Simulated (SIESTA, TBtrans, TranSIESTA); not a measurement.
# Green-function transport: point contact of two Al(111) tips, apexes (Al and Al) 3.21 Å apart as built, 3 x 3 cell (relaxed at zero bias, lead layers held), part 4 of 4

The experiment to be met: the first peak of the conductance histogram of aluminium at 4.2 K lies at about 0.8 G0 and is taken as a one-atom contact (Quantum properties of atomic-sized conductors (review, 2002), arXiv cond-mat/0208239). Aim: how much does the transmission of point contact of two Al(111) tips, apexes (Al and Al) 3.21 Å apart as built, 3 x 3 cell (relaxed at zero bias, lead layers held) hang on the level of theory, and what does each level cost? The current runs along the third cell vector; the first and last atoms are layers of the leads.

SIESTA 5.4.2, TBtrans 5.4.2 and TranSIESTA 5.4.2; PBE, numerical atomic orbitals (SZP), PseudoDojo norm-conserving files converted to PSML; other levels are named step by step (the session's first sound run).

So far, transmission at the Fermi level: step 5 (transmission at zero bias, case PBE, SZP, periodic) 1.10; step 7 (case basis SZ) 1.10; step 9 (case basis DZP) 1.09; step 11 (LDA PseudoDojo norm-conserving, case functional LDA) 1.10; step 12 (case transverse k mesh 1×1) 1.10.

### Step 14. T(E) at 0 V

This step: PBE, numerical atomic orbitals (SZP), PseudoDojo norm-conserving files converted to PSML; open system by non-equilibrium Green functions (TBtrans 5.4.2).

File TBT.fdf:

```
TS.Voltage 0 eV
%block TBT.k
  4 0 0 0.0
  0 4 0 0.0
  0 0 1 0.0
%endblock TBT.k
%block TBT.Contour.line
  from -1.02 eV to 1.02 eV
  delta 0.04 eV
  method mid-rule
%endblock TBT.Contour.line
TBT.T.Bulk true
TBT.DOS.Gf true
TBT.T.Eig 5
TBT.Elecs.Eta 0.0001 eV
%include DEV.fdf
```

The run is started by

```bash
> OMP_NUM_THREADS=1 mpirun -n 8 tbtrans TBT.fdf > open.tbt0.out
```

What it wrote:

```text
[set-up: chosen lines alone; mixer, timer, moment and ruler lines and repeats of a warning are left out throughout]
                           *  WELCOME TO TBtrans  *
reinit: Reading from file TBT.fdf
reinit: System Label: DEV
tbt: Number of transport k-points = 10
tbt: Electronic temperature (reference)             =  300.0000 K
tbt: No applied bias
tbt:           >> Electrodes <<
tbt: >> Left
tbt:   Chemical shift                               =    0.000000 eV
tbt:   Electronic temperature                       =  300.000000 K
tbt:   Electrode self-energy imaginary Eta          =  0.1000E-03 eV
tbt: >> Right
tbt:   Chemical shift                               =    0.000000 eV
tbt:   Electronic temperature                       =  300.000000 K
tbt:   Electrode self-energy imaginary Eta          =  0.1000E-03 eV
ts:              >> TBtrans contour <<
 Left principal cell is extending out with 3456 elements:
    Atom 19 connects with atom 2
    Orbital 169 connects with orbital 16
    Hamiltonian value: |H(169,12166)|@R=2 =  0.108E-06 eV
    Overlap          :  S(169,12166)|@R=2 =   0.00
 Right principal cell is extending out with 3456 elements:
    Atom 2 connects with atom 19
    Orbital 16 connects with orbital 169
    Hamiltonian value: |H(16,18394)|@R=-2 =  0.108E-06 eV
    Overlap          :  S(16,18394)|@R=-2 =   0.00
Region (17): [A]-device
  [ 28 -- 44 ]
  [ 1 -- 27 ]
  [ 28 -- 32 ]
  [ 45 -- 71 ]
  [ 32 -- 44 ]
Region (2): [TRI] device region
tbt: [memory] sum of electrode and sparse: 38.487 MB
tbt: Estimated file size of DEV.TBT.nc: 1.268 MB
[...]
Currents (ensure entire Fermi function window):
Left -> Right, V [V] / I [A]:  0.00000     V /  0.00000     A
Left -> Right, V [V] / P [W]:  0.00000     V /  0.00000     W
```

Wall time 3 min (8 MPI ranks of Arm Neoverse N1, shared host); peak memory 0.76 GiB.

The run finished with changed settings (negf = true); it serves as a test.

The cycle met its tolerances with 0.61 electrons missing, so this case is not a sound solution and its transmission is not used. The charge balance is the check that shows it.

The two runs compared:

| quantity | this run | sound run | difference |
| --- | --- | --- | --- |
| transmission at the Fermi level | 1.0793 | 1.0951 | -0.0157 |
| conductance (G₀) | 1.0852 | 1.0987 | -0.0136 |

### Step 15. The ladder of levels

This step: transmission of one junction over levels of basis, functional and code, with cost (SIESTA post-processed).

The levels are set side by side. They share one geometry, unless a row names other leads, so they differ by the settings that each row names.

Times from shared hosts; unsound rungs are left out. Ladder, by row:

| level | program | T at E_F, sum over listed spins | conductance (G0) | r.m.s. of T(E) from the first row | core-minutes, all zero-bias steps |
| --- | --- | --- | --- | --- | --- |
| PBE, SZP, periodic | TBtrans | 1.095 | 1.099 | 0 | 67.11 |
| basis SZ | TBtrans | 1.098 | 1.102 | 0.02422 | 9.89 |
| basis DZP | TBtrans | 1.091 | 1.096 | 0.006411 | 152.2 |
| functional LDA | TBtrans | 1.105 | 1.113 | 0.02256 | 68.4 |
| transverse k mesh 1×1 | TBtrans | 1.099 | 1.098 | 0.04553 | 46.2 |

1e-10 stands for smaller values and for energies where a level's lead has no channel. The transmission by energy, zero at the Fermi level:

| energy (eV) | PBE, SZP, periodic | basis SZ | basis DZP | functional LDA | transverse k mesh 1×1 |
| --- | --- | --- | --- | --- | --- |
| -1.000 | 1.02 | 1.03 | 1.01 | 1.03 | 0.994 |
| -0.920 | 1.03 | 1.04 | 1.02 | 1.04 | 1.01 |
| -0.800 | 1.03 | 1.04 | 1.03 | 1.05 | 1.01 |
| -0.720 | 1.03 | 1.05 | 1.03 | 1.04 | 0.904 |
| -0.600 | 1.04 | 1.06 | 1.03 | 1.05 | 0.961 |
| -0.520 | 1.04 | 1.06 | 1.04 | 1.06 | 1.01 |
| -0.400 | 1.06 | 1.06 | 1.06 | 1.07 | 1.07 |
| -0.320 | 1.07 | 1.07 | 1.07 | 1.08 | 1.09 |
| -0.200 | 1.09 | 1.09 | 1.09 | 1.10 | 1.10 |
| -0.120 | 1.17 | 1.11 | 1.14 | 1.13 | 1.10 |
| -0.080 | 1.09 | 1.16 | 1.11 | 1.17 | 1.10 |
| 0.000 | 1.10 | 1.10 | 1.09 | 1.10 | 1.10 |
| 0.120 | 1.13 | 1.13 | 1.13 | 1.14 | 1.10 |
| 0.200 | 1.14 | 1.14 | 1.14 | 1.16 | 1.09 |
| 0.280 | 1.18 | 1.16 | 1.17 | 1.18 | 1.08 |
| 0.320 | 1.15 | 1.16 | 1.16 | 1.21 | 1.07 |
| 0.400 | 1.14 | 1.17 | 1.14 | 1.16 | 1.11 |
| 0.480 | 1.15 | 1.19 | 1.15 | 1.17 | 1.15 |
| 0.600 | 1.18 | 1.18 | 1.18 | 1.20 | 1.18 |
| 0.720 | 1.22 | 1.21 | 1.22 | 1.25 | 1.22 |
| 0.800 | 1.26 | 1.24 | 1.26 | 1.29 | 1.25 |
| 0.880 | 1.30 | 1.26 | 1.30 | 1.33 | 1.28 |
| 1.000 | 1.35 | 1.30 | 1.35 | 1.39 | 1.34 |

### Step 16. Results

| Property | Result |
| --- | --- |
| conductance, PBE, SZP, periodic | 1.10 G₀ |
| conductance, basis SZ | 1.10 G₀ |
| conductance, basis DZP | 1.10 G₀ |
| conductance, functional LDA | 1.11 G₀ |
| conductance, transverse k mesh 1×1 | 1.10 G₀ |
| largest force component left on a free atom in the relaxation shown, at its settings | 0.0192 eV/Å |

With T(E) at one k-point, a test of sampling and no level, the conductance is 1.10 G0. The conductance is 1.10 G0 by basis DZP and spans 1.10 (basis DZP) to 1.11 G0 (functional LDA) over the 4 levels of the ladder counted here; side tests aren't counted. So the choice hardly matters here. Against the experiment, the case PBE, SZP, periodic gives 1.10 G0, which is higher; 0 of the 5 cases fall between 0.7 and 0.9 G0. A histogram averages over many geometries, of which this is one. Among rungs that give a conductance the cost spans 9.9 to 152 core-minutes on shared hosts, where costs within about 30 % count as alike and the number of cycles enters too; among the ladder's rungs the cheapest within 10 % of the conductance by PBE, SZP, periodic is basis SZ, a match at the Fermi level that need not hold over the whole curve. The lower face lies in the electrode layer itself, so the junction's own Hamiltonian is kept there and the leads enter by their self-energies alone. T(E) is not on one transverse mesh throughout (4×4 and 1×1), so differences between cases hold the meshes' errors too. After the relaxation the apexes stand 3.10 Å apart. Of the session's 20 records, 6 are not shown: repeated electrode runs and relaxations, cycles of the same form as earlier ones, some side tests of settings, or summaries that rest on unsound runs.

[Logs are printed without paths, hosts, clocks, repeated set-up lines and the standing remarks that a program may print on its own settings, such as how far it seeks lower states.]

[Hosts, paths, dates, database ids (printed as entryN), source tags and the programs' standing remarks are cut or masked in the printed files.]

[The hand estimate by Mott's formula is printed only where it lies within 25 % of the full integral.]
